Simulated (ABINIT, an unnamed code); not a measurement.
## Al3BC (P6_3/mmc): G0W0 on several meshes in ABINIT

Aim: the GW shift of Al3BC (P6_3/mmc) against the k mesh.

Main program and level: ABINIT 10.8.3; PBEsol and many-body steps on it, plane waves.

**1. Set-up**

The structure is hexagonal, space group P6_3/mmc (No. 194). The conventional cell has a = 3.481 Å, b = 3.481 Å, c = 11.468 Å, α = 90.00°, β = 90.00°, γ = 120.00°. Nearest to Al lie 1 C at 2.00 Å and 3 B at 2.19 Å. Nearest to Al lie 3 C at 2.01 Å. B has 6 Al at 2.19 Å nearest. C has 5 Al at 2.00 to 2.01 Å nearest. Farther neighbours are not listed.

Structure file:

```cif
data_structure
_symmetry_space_group_name_H-M 'P 1'
_symmetry_Int_Tables_number 1
_cell_length_a 3.4812
_cell_length_b 3.4812
_cell_length_c 11.4684
_cell_angle_alpha 90.000
_cell_angle_beta 90.000
_cell_angle_gamma 120.000
_cell_volume 120.36
loop_
_atom_site_label
_atom_site_type_symbol
_atom_site_fract_x
_atom_site_fract_y
_atom_site_fract_z
_atom_site_occupancy
Al1 Al 0.66667 0.33333 0.92424 1
Al2 Al 0.33333 0.66667 0.07576 1
Al3 Al 0.33333 0.66667 0.42424 1
Al4 Al 0.66667 0.33333 0.57576 1
Al5 Al 0.00000 0.00000 0.75000 1
Al6 Al 0.00000 0.00000 0.25000 1
B7 B 0.00000 0.00000 0.00000 1
B8 B 0.00000 0.00000 0.50000 1
C9 C 0.33333 0.66667 0.25000 1
C10 C 0.66667 0.33333 0.75000 1
```

The cell and positions are those that the Materials Project relaxed with its own functionals (PBE, PBE+U or r2SCAN), kept fixed.

**2. Empty states on the mesh, 3×3×1 mesh, 231 bands**

This step: ABINIT 10.8.3; DFT, PBEsol, plane waves, norm-conserving pseudopotentials.

The sums over transitions need many empty states on a uniform mesh; this step solves for them.

run.abi reads:

```
acell 3*1.0 Angstrom
rprim 
  3.481176662135 0.000000000017 0.000000000000
  -1.740588331082 3.014787424462 0.000000000000
  0.000000000000 0.000000000000 11.468372060000
ntypat 3
znucl 13 5 6
natom 10
typat 1 1 1 1 1 1 2 2 3 3
xred 
  0.666666666667 0.333333333333 0.924244960000
  0.333333333333 0.666666666667 0.075755040000
  0.333333333333 0.666666666667 0.424244960000
  0.666666666667 0.333333333333 0.575755040000
  0.000000000000 0.000000000000 0.750000000000
  0.000000000000 0.000000000000 0.250000000000
  0.000000000000 0.000000000000 0.000000000000
  0.000000000000 0.000000000000 0.500000000000
  0.333333333333 0.666666666667 0.250000000000
  0.666666666667 0.333333333333 0.750000000000
pp_dirpath "pseudos"
pseudos "Al.upf, B.upf, C.upf"
ecut 37
ngkpt 3 3 1
nshiftk 1
shiftk 0 0 0
kptopt 1
chksymbreak 0
iscf -2
irdden 1
istwfk *1
nband 231
nbdbuf 20
tolwfr 1e-09
nstep 60
prtvol 0
indata_prefix "in"
outdata_prefix "out"
tmpdata_prefix "tmp"
```

Launch:

```bash
OMP_NUM_THREADS=1 mpirun -n 4 abinit run.abi > log
```

Numbers of over 12 decimals in the logs are rounded to 6 here.

The program printed:

```text
.Version 10.8.3 of ABINIT. v10.8.2 released Aug 2026.

 Symmetries : space group P6_3/m m c (#194); Bravais hP (primitive hexag.)
[... echo of the input left out ...]
== DATASET  1 ==================================================================
-   mpi_nproc: 4, omp_nthreads: 1 (-1 if OMP is not activated)
-    --> not optimal distribution: autoparal keyword recommended in input file <--

--- !DatasetInfo
iteration_state: {dtset: 1, }
dimensions: {natom: 10, nkpt: 3, mband: 231, nsppol: 1, nspinor: 1, nspden: 1, mpw: 8811, }
cutoff_energies: {ecut:  37.0, pawecutdg:  -1.0, }
[...]
2.62957    2.63469    2.65978    2.65978    2.66666    2.67212    2.68530    2.68530
   2.77483    2.79407    2.82412    2.82413    2.82808    2.83812    2.85269    2.85271
   2.85340    2.85342    2.92239    2.92251    2.92286    2.93537    2.94214
 prteigrs : prtvol=0 or 1, do not print more k-points.

== END DATASET(S) ==============================================================
================================================================================

 -outvars: echo values of variables after computation  --------
            nband         231
             nkpt           3
          spgroup         194
 [... the other variables as echoed above ...]

 Calculation completed.
```

Elapsed: 2 min, on 4 MPI ranks of Arm Neoverse V1, shared host; peak memory 0.5 GiB.

This step gave:

```
gap                                                           : 1.055 eV
k of the valence top                                          : 0, 0, 0
k of the conduction bottom                                    : 0.3333, 0, 0
least direct gap                                              : 1.610 eV
k points computed                                             : 3
lowest point of the top converged band, above the valence top : 64.3884 eV
```

On this mesh the gap is 1.055 eV.

The density comes from a self-consistent run that is not shown.

**3. Screening, 3×3×1 mesh, 95 bands, screening to 114.3 eV**

The RPA dielectric matrix is built and inverted for each q.

This step: RPA screening on PBEsol, plane waves, norm-conserving pseudopotentials.

Edit run.abi of step 2 so:

```diff
@@ -28,10 +28,11 @@
 chksymbreak 0
-iscf -2
-irdden 1
 istwfk *1
-nband 231
-nbdbuf 20
-tolwfr 1e-09
-nstep 60
-prtvol 0
+occopt 1
+irdwfk 1
+optdriver 3
+nband 95
+ecuteps 4.2
+inclvkb 2
+awtr 1
+symchi 1
 indata_prefix "in"
```

The program printed:

```text
.Version 10.8.3 of ABINIT. v10.8.2 released Aug 2026.

 Symmetries : space group P6_3/m m c (#194); Bravais hP (primitive hexag.)
[... echo of the input left out ...]
== DATASET  1 ==================================================================
-   mpi_nproc: 4, omp_nthreads: 1 (-1 if OMP is not activated)

--- !DatasetInfo
iteration_state: {dtset: 1, }
dimensions: {natom: 10, nkpt: 3, mband: 95, nsppol: 1, nspinor: 1, nspden: 1, mpw: 8811, }
cutoff_energies: {ecut:  37.0, pawecutdg:  -1.0, }
electrons: {nelect:   3.20000000E+01, charge:   0.00000000E+00, occopt:   1.00000000E+00, tsmear:   1.00000000E-02, }

 SCREENING: Calculation of the susceptibility and dielectric matrices

 Based on a program developped by R.W. Godby, V. Olevano, G. Onida, and L. Reining.
 Incorporated in ABINIT by V. Olevano, G.-M. Rignanese, and M. Torrent.
.Using double precision arithmetic ; gwpc =  8

[... cell and pseudopotentials left out ...]
--------------------------------------------------------------------------------

 ==== K-mesh for the wavefunctions ====
 Number of points in the irreducible wedge :     3
[... list of points left out ...]
 Together with 24 symmetry operations and time-reversal symmetry
 yields     9 points in the full Brillouin Zone.

 ==== Q-mesh for the screening function ====
 Number of points in the irreducible wedge :     3
[... list of points left out ...]
 Together with 24 symmetry operations and time-reversal symmetry
 yields     9 points in the full Brillouin Zone.

 setmesh: FFT mesh size selected  =    24x   24x   80
          total number of points  =        46080

 vcoul_init : cutoff-mode = AUXILIARY_FUNCTION
 q-points for optical limit:   1
     1)      0.000010    0.000020    0.000030

- screening: taking advantage of time-reversal symmetry
- Maximum band index for partially occupied states nbvw = 16
- Remaining bands to be divided among processors   nbcw = 79
- Number of bands treated by each node ~19

 Number of electrons calculated from density =   32.0000; Expected =   32.0000
 average of density, n =  0.039398
 r_s =    1.8231
 omega_plasma =   19.1465 [eV]

 calculating chi0 at frequencies [eV] :
  1    0.000000E+00    0.000000E+00
  2    0.000000E+00    1.914653E+01

--------------------------------------------------------------------------------
  q-point number  1        q = ( 0.000000, 0.000000, 0.000000) [r.l.u.]
--------------------------------------------------------------------------------
[... chi0 elements left out ...]
 For q-point:  0.000010 0.000020 0.000030
  dielectric constant =  17.8936
  dielectric constant without local fields =  19.8022

  Average fulfillment of the sum rule on Im[epsilon] for q-point    1 :     73.79  [%]
[... wings left out ...]
  q-point number  2        q = ( 0.333333, 0.000000, 0.000000) [r.l.u.]
--------------------------------------------------------------------------------
[... chi0 elements left out ...]
  Average fulfillment of the sum rule on Im[epsilon] for q-point    2 :     71.26  [%]

 [... 1 further q-points ...]
```

The job ended after 19 s (4 MPI ranks; peak memory 1 GiB; 75 s of CPU time).

Numbers from this step:

```
ε∞ with local fields, on this mesh, along the program's q direction : 17.89
the same without local fields                                       : 19.80
plasma frequency                                                    : 19.15 eV
plane waves in the screening matrix                                 : 301
```

Local fields lower ε∞ by 10 %. On a Γ-centred mesh this coarse the value itself is usually too large, while a short band sum pulls it down.

**4. 3×3×1**

The self-energy is evaluated for the states that the input lists, and the levels follow from it, in one-shot runs by the linearised quasiparticle equation.

This step: G0W0 on PBEsol, plane waves, norm-conserving pseudopotentials.

Edit run.abi of step 3 so:

```diff
@@ -31,8 +31,17 @@
 irdwfk 1
-optdriver 3
+optdriver 4
 nband 95
+gwcalctyp 0
+ecutsigx 37
+symsigma 1
+nkptgw 2
+kptgw 
+  0.0000000000 0.0000000000 0.0000000000
+  0.3333333333 0.0000000000 0.0000000000
+bdgw 
+  15 18
+  15 18
 ecuteps 4.2
-inclvkb 2
-awtr 1
-symchi 1
+irdscr 1
+ppmodel 1
 indata_prefix "in"
```

The program printed:

```text
.Version 10.8.3 of ABINIT. v10.8.2 released Aug 2026.

 Symmetries : space group P6_3/m m c (#194); Bravais hP (primitive hexag.)
[... echo of the input left out ...]
== DATASET  1 ==================================================================
-   mpi_nproc: 4, omp_nthreads: 1 (-1 if OMP is not activated)

--- !DatasetInfo
iteration_state: {dtset: 1, }
dimensions: {natom: 10, nkpt: 3, mband: 95, nsppol: 1, nspinor: 1, nspden: 1, mpw: 8811, }
cutoff_energies: {ecut:  37.0, pawecutdg:  -1.0, }
electrons: {nelect:   3.20000000E+01, charge:   0.00000000E+00, occopt:   1.00000000E+00, tsmear:   1.00000000E-02, }

 SIGMA: Calculation of the GW corrections

 Based on a program developped by R.W. Godby, V. Olevano, G. Onida, and L. Reining.
 Incorporated in ABINIT by V. Olevano, G.-M. Rignanese, and M. Torrent.
.Using double precision arithmetic ; gwpc =  8

[... cell and pseudopotentials left out ...]
--------------------------------------------------------------------------------

 ==== K-mesh for the wavefunctions ====
 Number of points in the irreducible wedge :     3
[... list of points left out ...]
 Together with 24 symmetry operations and time-reversal symmetry
 yields     9 points in the full Brillouin Zone.

 ==== Q-mesh for screening function ====
 Number of points in the irreducible wedge :     3
[... list of points left out ...]
 Together with 24 symmetry operations and time-reversal symmetry
 yields     9 points in the full Brillouin Zone.

 vcoul_init : cutoff-mode = AUXILIARY_FUNCTION
 q-points for optical limit:   1
     1)      0.000010    0.000020    0.000030
 setmesh: FFT mesh size selected  =    32x   32x  120
          total number of points  =       122880

 Number of electrons calculated from density =   32.0000; Expected =   32.0000
 average of density, n =  0.039398
 r_s =    1.8231
 omega_plasma =   19.1465 [eV]

 === KS Band Gaps ===
  >>>> For spin  1
   Minimum direct gap =   1.6099 [eV], located at k-point      :   0.0000  0.0000  0.0000
   Fundamental gap    =   1.0547 [eV], Top of valence bands at :   0.0000  0.0000  0.0000
                                       Bottom of conduction at :   0.3333  0.0000  0.0000
 SIGMA fundamental parameters:
 PLASMON POLE MODEL  1
 number of plane-waves for SigmaX                 8657
 number of plane-waves for SigmaC and W            301
 number of plane-waves for wavefunctions          8657
 number of bands                                    95
 number of independent spin polarizations            1
 number of spinorial components                      1
 number of k-points in IBZ                           3
 number of q-points in IBZ                           3
 number of symmetry operations                      24
 number of k-points in BZ                            9
 number of q-points in BZ                            9
 number of frequencies for dSigma/dE                 9
 frequency step for dSigma/dE [eV]                0.25
 number of omega for Sigma on real axis              0
 max omega for Sigma on real axis  [eV]           0.00
 zcut for avoiding poles [eV]                     0.10

 EPSILON^-1 parameters (SCR file):
 dimension of the eps^-1 matrix on file            301
 dimension of the eps^-1 matrix used               301
 number of plane-waves for wavefunctions          8657
 number of bands                                    95
 number of q-points in IBZ                           3
 number of frequencies                               2
 number of real frequencies                          1
 number of imag frequencies                          1

 matrix elements of self-energy operator (all in [eV])

 Perturbative Calculation

--- !SelfEnergy_ee
iteration_state: {dtset: 1, }
kpoint     : [   0.000,    0.000,    0.000, ]
spin       : 1
KS_gap     :    1.610
QP_gap     :    2.023
Delta_QP_KS:    0.414
data: !SigmaeeData |
     Band     E0 <VxcDFT>   SigX SigC(E0)      Z dSigC/dE  Sig(E)    E-E0       E
       15   7.988 -12.145 -14.221   2.242   0.775  -0.290 -12.016   0.128   8.116
       16   7.988 -12.145 -14.221   2.242   0.775  -0.290 -12.016   0.128   8.116
       17   9.598 -11.093  -6.567  -3.837   0.786  -0.272 -10.551   0.542  10.139
       18  11.460 -10.660  -5.447  -4.450   0.787  -0.271 -10.060   0.600  12.060

--- !SelfEnergy_ee
iteration_state: {dtset: 1, }
kpoint     : [   0.333,    0.000,    0.000, ]
spin       : 1
KS_gap     :    2.266
QP_gap     :    2.701
Delta_QP_KS:    0.434
data: !SigmaeeData |
     Band     E0 <VxcDFT>   SigX SigC(E0)      Z dSigC/dE  Sig(E)    E-E0       E
       15   6.252 -11.848 -13.935   2.202   0.775  -0.290 -11.759   0.089   6.341
       16   6.776 -12.244 -14.848   2.648   0.770  -0.298 -12.210   0.034   6.811
       17   9.042  -9.659  -5.304  -3.766   0.796  -0.256  -9.190   0.469   9.511
       18   9.511  -9.906  -5.623  -3.687   0.794  -0.259  -9.432   0.473   9.985

== END DATASET(S) ==============================================================
================================================================================

 -outvars: echo values of variables after computation  --------
           etotal      0.0000000000E+00
            nband          95
             nkpt           3
          spgroup         194
 [... the other variables as echoed above ...]

 Calculation completed.
```

Wall time 9.6 s (4 MPI ranks); peak memory 0.75 GiB.

Numbers from this step:

```
G0W0 gap on the points computed              : 1.395 eV
starting gap on the mesh                     : 1.055 eV
k of the valence top                         : 0, 0, 0
k of the conduction bottom                   : 0.3333, 0, 0
Z at the valence top                         : 0.775
Z at the conduction bottom                   : 0.796
least direct G0W0 gap on the computed points : 2.023 eV
```

The gap on the mesh goes from 1.05 eV to 1.39 eV, a correction of +0.34 eV.

**5. Empty states on the mesh, 6×6×2 mesh, 103 bands**

This step: DFT, PBEsol, plane waves, norm-conserving pseudopotentials.

Edit run.abi of step 4 so:

```diff
@@ -23,3 +23,3 @@
 ecut 37
-ngkpt 3 3 1
+ngkpt 6 6 2
 nshiftk 1
@@ -28,20 +28,10 @@
 chksymbreak 0
+iscf -2
+irdden 1
 istwfk *1
-occopt 1
-irdwfk 1
-optdriver 4
-nband 95
-gwcalctyp 0
-ecutsigx 37
-symsigma 1
-nkptgw 2
-kptgw 
-  0.0000000000 0.0000000000 0.0000000000
-  0.3333333333 0.0000000000 0.0000000000
-bdgw 
-  15 18
-  15 18
-ecuteps 4.2
-irdscr 1
-ppmodel 1
+nband 103
+nbdbuf 8
+tolwfr 1e-09
+nstep 60
+prtvol 0
 indata_prefix "in"
```

The program printed:

```text
.Version 10.8.3 of ABINIT. v10.8.2 released Aug 2026.

 Symmetries : space group P6_3/m m c (#194); Bravais hP (primitive hexag.)
[... echo of the input left out ...]
== DATASET  1 ==================================================================
-   mpi_nproc: 4, omp_nthreads: 1 (-1 if OMP is not activated)

--- !DatasetInfo
iteration_state: {dtset: 1, }
dimensions: {natom: 10, nkpt: 14, mband: 103, nsppol: 1, nspinor: 1, nspden: 1, mpw: 8811, }
cutoff_energies: {ecut:  37.0, pawecutdg:  -1.0, }
[...]
1.38486    1.38706    1.41020    1.41020    1.43659    1.43659    1.45938    1.46990
   1.49319    1.49319    1.51083    1.51083    1.52894    1.52894    1.53535    1.56680
   1.56680    1.57544    1.60766    1.63560    1.65615    1.65884    1.66037
 prteigrs : prtvol=0 or 1, do not print more k-points.

== END DATASET(S) ==============================================================
================================================================================

 -outvars: echo values of variables after computation  --------
            nband         103
             nkpt          14
          spgroup         194
 [... the other variables as echoed above ...]

 Calculation completed.
```

It took 2.2 min on 4 MPI ranks; peak memory 0.56 GiB.

This step gave:

* gap: 0.3706 eV
* k of the valence top: 0, 0, 0
* k of the conduction bottom: 0.5, 0, 0
* least direct gap: 1.610 eV
* k points computed: 14
* lowest point of the top converged band, above the valence top: 31.49 eV

On this mesh the gap is 0.371 eV.

**6. Screening, 6×6×2 mesh, 95 bands, screening to 114.3 eV**

This step: RPA screening on PBEsol, plane waves, norm-conserving pseudopotentials.

Edit run.abi of step 5 so:

```diff
@@ -28,10 +28,11 @@
 chksymbreak 0
-iscf -2
-irdden 1
 istwfk *1
-nband 103
-nbdbuf 8
-tolwfr 1e-09
-nstep 60
-prtvol 0
+occopt 1
+irdwfk 1
+optdriver 3
+nband 95
+ecuteps 4.2
+inclvkb 2
+awtr 1
+symchi 1
 indata_prefix "in"
```

The program printed:

```text
.Version 10.8.3 of ABINIT. v10.8.2 released Aug 2026.

 Symmetries : space group P6_3/m m c (#194); Bravais hP (primitive hexag.)
[... echo of the input left out ...]
== DATASET  1 ==================================================================
-   mpi_nproc: 4, omp_nthreads: 1 (-1 if OMP is not activated)

--- !DatasetInfo
iteration_state: {dtset: 1, }
dimensions: {natom: 10, nkpt: 14, mband: 95, nsppol: 1, nspinor: 1, nspden: 1, mpw: 8811, }
cutoff_energies: {ecut:  37.0, pawecutdg:  -1.0, }
electrons: {nelect:   3.20000000E+01, charge:   0.00000000E+00, occopt:   1.00000000E+00, tsmear:   1.00000000E-02, }

 SCREENING: Calculation of the susceptibility and dielectric matrices

 Based on a program developped by R.W. Godby, V. Olevano, G. Onida, and L. Reining.
 Incorporated in ABINIT by V. Olevano, G.-M. Rignanese, and M. Torrent.
.Using double precision arithmetic ; gwpc =  8

[... cell and pseudopotentials left out ...]
--------------------------------------------------------------------------------

 ==== K-mesh for the wavefunctions ====
 Number of points in the irreducible wedge :    14
[... list of points left out ...]
 Together with 24 symmetry operations and time-reversal symmetry
 yields    72 points in the full Brillouin Zone.

 ==== Q-mesh for the screening function ====
 Number of points in the irreducible wedge :    14
[... list of points left out ...]
 Together with 24 symmetry operations and time-reversal symmetry
 yields    72 points in the full Brillouin Zone.

 setmesh: FFT mesh size selected  =    24x   24x   80
          total number of points  =        46080

 vcoul_init : cutoff-mode = AUXILIARY_FUNCTION
 q-points for optical limit:   1
     1)      0.000010    0.000020    0.000030

- screening: taking advantage of time-reversal symmetry
- Maximum band index for partially occupied states nbvw = 16
- Remaining bands to be divided among processors   nbcw = 79
- Number of bands treated by each node ~19

 Number of electrons calculated from density =   32.0000; Expected =   32.0000
 average of density, n =  0.039398
 r_s =    1.8231
 omega_plasma =   19.1465 [eV]

 calculating chi0 at frequencies [eV] :
  1    0.000000E+00    0.000000E+00
  2    0.000000E+00    1.914653E+01

--------------------------------------------------------------------------------
  q-point number  1        q = ( 0.000000, 0.000000, 0.000000) [r.l.u.]
--------------------------------------------------------------------------------
[... chi0 elements left out ...]
 For q-point:  0.000010 0.000020 0.000030
  dielectric constant =  12.5591
  dielectric constant without local fields =  13.7426

  Average fulfillment of the sum rule on Im[epsilon] for q-point    1 :     73.99  [%]
[... wings left out ...]
  q-point number  2        q = ( 0.166667, 0.000000, 0.000000) [r.l.u.]
--------------------------------------------------------------------------------
[... chi0 elements left out ...]
  Average fulfillment of the sum rule on Im[epsilon] for q-point    2 :     79.28  [%]

 [... 12 further q-points ...]
```

Run time: 3.6 min. Hardware: 4 MPI ranks; peak memory 2.4 GiB; 14 min of CPU time.

Numbers from this step:

```yaml
eps_infinity_with_local_fields_on_this_mesh_along_the_program_s_q_direction: 12.56
the_same_without_local_fields: 13.74
plasma_frequency: 19.15 eV
plane_waves_in_the_screening_matrix: 301
```

(Continued in part 2 of 2.)

[Paths, hosts, dates, memory and timing lines, banners, echoed tables and standing remarks are left out of the program output.]

[Logs are printed without paths, hosts, clocks, repeated set-up lines and the standing remarks that a program may print on its own settings, such as how far it seeks lower states.]

[Runs of the session that timed out or met a known fault of the program may be left out.]

[Hosts, paths, dates, database ids (printed as entryN), source tags and the programs' standing remarks are cut or masked in the printed files.]

[G0W0 gaps are taken among the corrected bands and points alone; a level outside them can change the order at an edge.]

[Where the unnamed code stands beside ABINIT at settings called matched, ABINIT's density can come from a denser mesh and the files from another edition; pairs whose starting gaps differed by over 0.03 eV were left out, so agreement reads better than it is.]
